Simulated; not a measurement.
# Charge state +1 of V_Se in CdSe (F-43m)

Aim: the structure, spin and electronic states of V_Se in CdSe (F-43m) with charge +1. The model is a cell of 54 host atoms with 1 Se taken out.

Method: plane-wave PAW DFT, r2SCAN; relaxation and single points of a defect supercell at fixed charge in a uniform background.

## (1) The starting structure

The cell holds 53 atoms: 27 Cd and 26 Se. Cell: a = 13.013 Å, b = 13.013 Å, c = 13.013 Å, α = 60.0°, β = 60.0°, γ = 60.0°. It derives from CdSe (space group F-43m). Nearest the centre at fractional (0.417, 0.417, 0.417): Cd32 at 2.66 Å, Cd28 at 2.66 Å, Cd27 at 2.66 Å, Cd44 at 2.66 Å, Se24 at 4.34 Å, Se16 at 4.34 Å, Se10 at 4.34 Å, Se12 at 4.34 Å. The cell carries charge +1.

Coordinates:

```xyz
53
Lattice="0.0000 9.2014 9.2014 9.2014 0.0000 9.2014 9.2014 9.2014 0.0000" Properties=species:S:1:pos:R:3 pbc="T T T"
Cd    0.0000    0.0000    0.0000
Se    1.5336    1.5336    1.5336
Cd    3.0671    3.0671    0.0000
Se    4.6007    4.6007    1.5336
Cd    6.1343    6.1343    0.0000
Se    7.6678    7.6678    1.5336
Cd    3.0671    0.0000    3.0671
Se    4.6007    1.5336    4.6007
Cd    6.1343    3.0671    3.0671
Se    7.6678    4.6007    4.6007
Cd    9.2014    6.1343    3.0671
Se   10.7350    7.6678    4.6007
Cd    6.1343    0.0000    6.1343
Se    7.6678    1.5336    7.6678
Cd    9.2014    3.0671    6.1343
Se   10.7350    4.6007    7.6678
Cd   12.2685    6.1343    6.1343
Se   13.8021    7.6678    7.6678
Cd    0.0000    3.0671    3.0671
Se    1.5336    4.6007    4.6007
Cd    3.0671    6.1343    3.0671
Se    4.6007    7.6678    4.6007
Cd    6.1343    9.2014    3.0671
Se    7.6678   10.7350    4.6007
Cd    3.0671    3.0671    6.1343
Se    4.6007    4.6007    7.6678
Cd    6.1343    6.1343    6.1343
Cd    9.2014    9.2014    6.1343
Se   10.7350   10.7350    7.6678
Cd    6.1343    3.0671    9.2014
Se    7.6678    4.6007   10.7350
Cd    9.2014    6.1343    9.2014
Se   10.7350    7.6678   10.7350
Cd   12.2685    9.2014    9.2014
Se   13.8021   10.7350   10.7350
Cd    0.0000    6.1343    6.1343
Se    1.5336    7.6678    7.6678
Cd    3.0671    9.2014    6.1343
Se    4.6007   10.7350    7.6678
Cd    6.1343   12.2685    6.1343
Se    7.6678   13.8021    7.6678
Cd    3.0671    6.1343    9.2014
Se    4.6007    7.6678   10.7350
Cd    6.1343    9.2014    9.2014
Se    7.6678   10.7350   10.7350
Cd    9.2014   12.2685    9.2014
Se   10.7350   13.8021   10.7350
Cd    6.1343    6.1343   12.2685
Se    7.6678    7.6678   13.8021
Cd    9.2014    9.2014   12.2685
Se   10.7350   10.7350   13.8021
Cd   12.2685   12.2685   12.2685
Se   13.8021   13.8021   13.8021
```

Screening for the image-charge correction: ε∞ = 8.43, ε0 = 12.20, computed on the host (DFPT, PBEsol, on the r2SCAN cell), and a cell off the functional's own equilibrium shifts the ionic part.

The cell's shortest repeat is 13.0 Å.

The total moment is held at 1 μB.

## (2) Geometry, r2SCAN

Random displacements of about 0.05 Å break the site symmetry at the start, so that the relaxation can reach a distorted minimum if there is one. Forces are taken at one point at (¼, ¼, ¼). The cell holds 1 electron fewer than the neutral one, with a uniform background that keeps it neutral on the whole. The electron count is odd, so at least one spin is unpaired; this run locks the moment at 1 μB.

The input, qp1_M1.relax/input.yaml:

```yaml
crystal:
  lattice:
    - [0.0, 3.06713685, 3.06713685]
    - [3.06713685, 0.0, 3.06713685]
    - [3.06713685, 3.06713685, 0.0]
  atoms:
    - { symbol: Cd, position: [0.0, 0.0, 0.0] }
    - { symbol: Se, position: [0.25, 0.25, 0.25] }
  supercell: [3, 3, 3]
  defects: [{ vacancy: 27 }]
total_charge: 1
basis:
  ecutwfc: 500
  xc_grid: 2
hamiltonian:
  xc: r2scan
  pseudopotentials: { kind: paw, paw: { folder: soft_1 } }
kpoints:
  mp_grid: { grid: [1, 1, 1], shift: [0.25, 0.25, 0.25] }
magnetization:
  spin_polarized: true
  initial_magnetization: 1
  spin_locking: { lock_magnetization: hard }
scf:
  occupations: { method: fixed }
  max_iter: 60
output:
  forces: true
  charged_corrections: { epsilon: 8.43, static_epsilon: 12.2 }
relax:
  f_tol: 0.02
  max_steps: 80
  random_displacement: { amplitude: 0.05, seed: 795 }
checkpoint:
  write: "../qp1_M1.relax.run"
  compress: false
  write_wavefunctions: true
  write_every: 100000
```

Launch:

```console
$ dft run input.yaml --threads 32 --pin off --max-ram 56524MiB --backend cuda --events-out ev --progress --plain --runs-dir out --max-vram 78GiB
```

Log:

```text
Warning: This run holds its total moment fixed (magnetization.spin_locking.lock_magnetization: hard) and mixes its density by anderson or broyden (scf.mixing.algorithm, typed or taken by auto). Slabs  [...]
Engine: dft, aarch64-unknown-linux-gnu
[...]
Pseudopotential: Cd, paw, valence charge 20, recommended cutoff 500 eV (meta_gga), soft_1/Cd.paw
Pseudopotential: Se, paw, valence charge 16, recommended cutoff 500 eV (meta_gga), soft_1/Se.paw
Functional definition: r2SCAN
[...]
Crystal: 53 atoms, lattice volume = 1558.092 Å³
Basis set: ecut = 500 eV, 39597 PW (Γ), exchange–correlation on 192×192×192 points (8 copies of the dense FFT grid, shifted against one another)
Bands: 574, of which v1, the nominal top of the filled ones, is band 478 counted from 1 (477 counted from 0)
[...]
SCF iter   2: F=—  HF=-365719.833095 eV  |F-HF|=—  |Δ(HF+E_count)|=    8.28e0  Δρ=1.57e-2 (↑1.55e-2 ↓1.57e-2)  dr2=1.31e1  dr2_τ=1.36e-1  dr2_m=1.01e-3  M=1.000 μB ∫|m|=1.113 μB  β_m=1.20  ethr=3.10e- [...]
[...]
SCF iter  11: F=-365716.986721 eV  HF=-365716.986724 eV  |F-HF|=2.25e-6  |Δ(HF+E_count)|=   8.20e-6  Δρ=1.13e-5 (↑1.07e-5 ↓1.13e-5)  dr2=3.77e-6  dr2_τ=4.53e-8  dr2_m=7.54e-8  M=1.000 μB ∫|m|=1.106 μB [...]
SCF 1 converged in 11 iterations: F = -365716.986721 eV  dr2 = 3.77e-6
[...]
relax step   1: F+E_penalty+E_count = -365716.98672138 eV  Δ(F+E_penalty+E_count) = +0.000e0 eV  max|allowed force component| = 6.214e-1 eV/Å  Δτ_max = 0.0000 Å  (11 SCF iters, dr2 threshold 1.00e-5 e [...]
[...]
relax step   8: F+E_penalty+E_count = -365717.70209843 eV  Δ(F+E_penalty+E_count) = -6.338e-4 eV  max|allowed force component| = 1.248e-2 eV/Å  Δτ_max = 0.0105 Å  (10 SCF iters, accepted)
[...]
SCF converged after 2 iterations
[...]
--- Relaxed structure (8 steps of the walk, 7 accepted, 0 SCFs on fresh bases) ---
[...]
```

It took 18 s on 1 × NVIDIA GB200 with 32 threads of Arm Neoverse V2, shared host; peak memory 4.3 GiB; 52 s of CPU time.

Step by step:

```
step  energy less that of the first step (eV)  largest force component (eV/Å)
   1                                   0.0000                          0.6214
   2                                  -0.5042                          0.3890
   3                                  -0.6708                          0.0575
   4                                  -0.6828                          0.0494
   5                                  -0.7050                          0.1116
   6                                  -0.7147                          0.0240
   7                                  -0.7143                          0.0244
   8                                  -0.7154                          0.0125
```

Relaxation step 7 was tried and not accepted.

The atoms that moved most (Å, from the sites as typed, ahead of the random displacement, the mean shift of all atoms taken out):

```
atom      dx      dy      dz  length
Cd44  -0.330   0.340   0.341   0.583
Cd28   0.337   0.337  -0.327   0.578
Cd32   0.337  -0.326   0.337   0.577
Cd27  -0.323  -0.322  -0.324   0.559
Cd50  -0.007  -0.007   0.067   0.068
Cd34   0.066  -0.008  -0.008   0.067
Cd46  -0.006   0.066  -0.007   0.066
Cd48   0.016   0.015   0.059   0.063
```

The largest force component ends at 0.0125 eV/Å, within the tolerance of 0.02 eV/Å. The energy fell by 0.72 eV, counted from the randomly displaced start.

Neighbours of the ideal centre at the end:

```
atom  distance (Å)
Cd27         3.213
Cd32         3.226
Cd28         3.237
Cd44         3.247
Se16         4.345
Se31         4.348
Se12         4.351
Se33         4.355
Se10         4.356
Se43         4.356
Se26         4.356
Se24         4.360
Se29         4.362
Se45         4.362
Se39         4.363
Se22         4.364
```

## (3) Levels and charges at this geometry

Defect states can disperse in a cell of this size, so the energy is taken again at a 2×2×2 shifted mesh, on the relaxed structure. This run also reports how far each state near the gap is spread, and the spin density at the nuclei.

The sampling is now a 2×2×2 shifted mesh.

The input, qp1_M1.point/input.yaml:

```yaml
crystal:
  checkpoint: "../qp1_M1.relax.run"
  host: checkpoint
total_charge: 1
basis:
  ecutwfc: 500
  xc_grid: 2
hamiltonian:
  xc: r2scan
  pseudopotentials: { kind: paw, paw: { folder: soft_1 } }
kpoints:
  mp_grid: { grid: [2, 2, 2], shift: [0.5, 0.5, 0.5] }
magnetization:
  spin_polarized: true
  initial_magnetization: 1
  spin_locking: { lock_magnetization: hard }
scf:
  occupations: { method: fermi_dirac, width: 0.01 }
  max_iter: 60
output:
  forces: true
  eigenvalues: true
  charged_corrections:
    epsilon: 8.43
    static_epsilon: 12.2
    defect_position: [0.416667, 0.416667, 0.416667]
  eigenstates: { localisation: true }
  populations: true
  efg: {}
  band_densities: [{ bands: [v1, v1] }, { bands: [c1, c1] }]
  write_density: true
  write_potential: true
  volumetric_format: npy
checkpoint:
  read: "../qp1_M1.relax.run"
  write: "../qp1_M1.point.run"
  compress: false
  write_wavefunctions: false
  write_every: 100000
```

Log:

```text
[...]
crystal.checkpoint: the structure is that of <dir>, a `relax` run, at its step 8: its result, under r2scan at a charge of 1 e; 53 atoms read, 0 with a starting moment; crystal.structure_sha256 for thi [...]
Cd: output.efg is read without spin–orbit coupling, which moves field gradients at and beside such atoms by some per cent and up to a factor of two; PAW files take it under magnetization.noncollinear  [...]
[...]
Crystal: 53 atoms, lattice volume = 1558.092 Å³
Basis set: ecut = 500 eV, 39597 PW (Γ), exchange–correlation on 192×192×192 points (8 copies of the dense FFT grid, shifted against one another)
[...]
k-points: 4 of 8 (time reversal used)
[...]
SCF iter   1: F=—  HF=-365719.186283 eV  |F-HF|=—  |Δ(HF+E_count)|=         —  Δρ=7.49e-4 (↑5.92e-4 ↓7.49e-4)  dr2=5.41e-2  dr2_τ=2.13e-4  dr2_m=5.44e-4  M=1.000 μB ∫|m|=1.042 μB  β_m=1.20  ethr=5.47e [...]
[...]
SCF 1 converged in 12 iterations: F = -365719.196919 eV  dr2 = 7.27e-8
[...]
SCF converged after 12 iterations
[...]
--- Löwdin populations: 53 sites ---
[...]
spilling = 0.004912 (of n_electrons = 955.000000)
--- Band densities, each state counted as filled ---
[...]
```

The job ended after 18 s (1 × NVIDIA GB200 with 32 threads; peak memory 5.2 GiB).

Under r2SCAN at a 2×2×2 shifted mesh the largest force component on this structure is 0.06 eV/Å.

States next to the filling edge at the first k-point, on the run's own zero (eigenstates.tsv). The participation number counts the atoms that a state is spread over, of 53; bands count from 0.

```
spin  band  energy (eV)  occupation  participation  largest share on  share
down   471        5.891        1.00           26.6              Se35   0.09
down   472        5.916        1.00           33.7              Se24   0.05
down   473        6.050        1.00           36.7               Se6   0.04
down   474        6.051        1.00           36.6              Se37   0.04
down   475        6.379        1.00           32.7              Se49   0.05
down   476        6.380        1.00           32.7               Se6   0.05
down   477        7.962        0.00           49.9              Cd27   0.04
down   478        9.036        0.00           23.1              Cd32   0.10
down   479        9.114        0.00           29.8              Cd27   0.12
down   480        9.398        0.00           38.9              Cd27   0.07
down   481        9.442        0.00           28.2              Cd44   0.12
  up   472        5.902        1.00           33.8              Se24   0.04
  up   473        6.037        1.00           36.6               Se6   0.04
  up   474        6.038        1.00           36.6              Se37   0.04
  up   475        6.367        1.00           32.6              Se49   0.05
  up   476        6.367        1.00           32.6              Se18   0.05
  up   477        7.920        1.00           49.0              Cd27   0.04
  up   478        8.965        0.00           19.5              Cd32   0.11
  up   479        9.070        0.00           29.5              Cd27   0.13
  up   480        9.363        0.00           39.7              Cd27   0.07
  up   481        9.401        0.00           26.7              Cd44   0.11
  up   482        9.402        0.00           26.7              Cd28   0.12
```

The atoms' spheres hold 0.46 of the 1 μB, none over 0.02 μB.

Isotropic hyperfine couplings from the contact spin densities (Fermi contact term with core polarisation, no dipolar part), the largest:

```
atom  isotope  distance from the centre (Å)  contact spin density (e/Å³)  A (MHz)
Cd27    111Cd                          3.21                         3.16   -445.8
Cd32    111Cd                          3.23                         3.05   -430.9
Cd28    111Cd                          3.24                         3.05   -430.2
Cd44    111Cd                          3.25                         2.99   -422.0
Cd25    111Cd                          6.67                         2.10   -296.1
Cd21    111Cd                          6.68                         2.10   -295.6
 Cd9    111Cd                          6.67                         2.09   -295.2
Cd19    111Cd                          6.68                         1.92   -271.1
 Cd7    111Cd                          6.68                         1.92   -270.8
 Cd3    111Cd                          6.67                         1.92   -270.4
```

From the caveats of place-levels on the r2SCAN run of this state at a 2×2×2 shifted mesh, each cut to its opening words:

- charge +1 (1 μB): it parts from the run at its places by a charge that spreads by about 3.2 Å along one vector (1.8 Å or more is wide), by its potential at epsilon 8.43, taken [...]
- charge +1 (1 μB): a band-filling correction moves a carrier to the host's band edge, which changes its energy by -0.608 eV
- charge +1 (1 μB): its alignment with the host at atomic sites is doubtful: the mean over the far sites moves by -0.0611 eV from their farther parts to their nearer, more than [...]
- charge +1 (1 μB): its displacements don't fall off away from the defect: farther atoms stand 0.021 Å off the host's places
- charge +1 (1 μB): its moments are held at its close (magnetization.spin_locking), by a field of 0.342 eV a Bohr magneton, and its energy and levels are of the state that this [...]
- charge +1 (1 μB): flagged: stability check not made

## (4) Outcome

```
charge                                                                 : +1
total moment                                                           : 1.00 μB, locked in the input
energy gained in the first finished relaxation of this state as set up : 0.72 eV, from the randomly displaced start
largest displacement from the ideal sites                              : 0.58 Å
atoms nearest to the centre                                            : Cd 3.21, Cd 3.23, Cd 3.24, Cd 3.25, Se 4.35, Se 4.35, Se 4.35, Se 4.36, Se 4.36, Se 4.36, Se 4.36, Se 4.36, Se 4.36, Se 4.36 Å
states at the filling edge                                             : highest filled above lowest empty
```

What this shows: At charge +1 the cell relaxes by 0.72 eV from its start (a figure that depends in part on that start) in its first finished relaxation; after the last one (r2SCAN) atoms stand up to 0.58 Å from the ideal sites. place-levels (r2SCAN) holds charge +1 at 1 μB, and puts (+2/+1) at 1.06 eV (with band filling) (no change of the lowest state) and (+1/0) at 0.92 eV (with band filling) (no change of the lowest state) above the valence top, with a gap of 1.03 eV. The energy fell by 0.715 eV from the randomly displaced start; against the sites as typed, Cd44 ends farthest off, by 0.58 Å, once the mean shift is taken out. Against a neutral run at the same places, place-levels reads the difference in charge as wide (3.21 Å where it is widest against the cell, wide from 1.84 Å); the carrier so read can be that of either run. Under r2SCAN at a 2×2×2 shifted mesh, the highest filled level lies above the lowest empty one, over k-points or spin channels, under a smearing of 0.01 eV. Under r2SCAN at a 2×2×2 shifted mesh, the place-levels run that reads this state adds a band-filling term of -0.61 eV, which it does where it finds carriers beyond a band edge of the host. Under r2SCAN the spin or a carrier reads as spread out; as far as it is, those hyperfine couplings shrink as the cell grows and aren't those of a centre alone. Limits: r2SCAN makes the gap too small and tends to spread out bound carriers; spin–orbit coupling, which can matter with heavy atoms, is left out.

[Logs are printed without paths, hosts, clocks, repeated set-up lines and the standing remarks that a program may print on its own settings, such as how far it seeks lower states.]

[Hosts, paths, dates, database ids (printed as entryN), source tags and the programs' standing remarks are cut or masked in the printed files.]

[A defect's name tells the site on which it was built; relaxed atoms can leave that site.]

[For some hosts the program warned that the k-mesh of the response run may be too coarse for force constants and the static dielectric constant; such warnings are not shown here.]
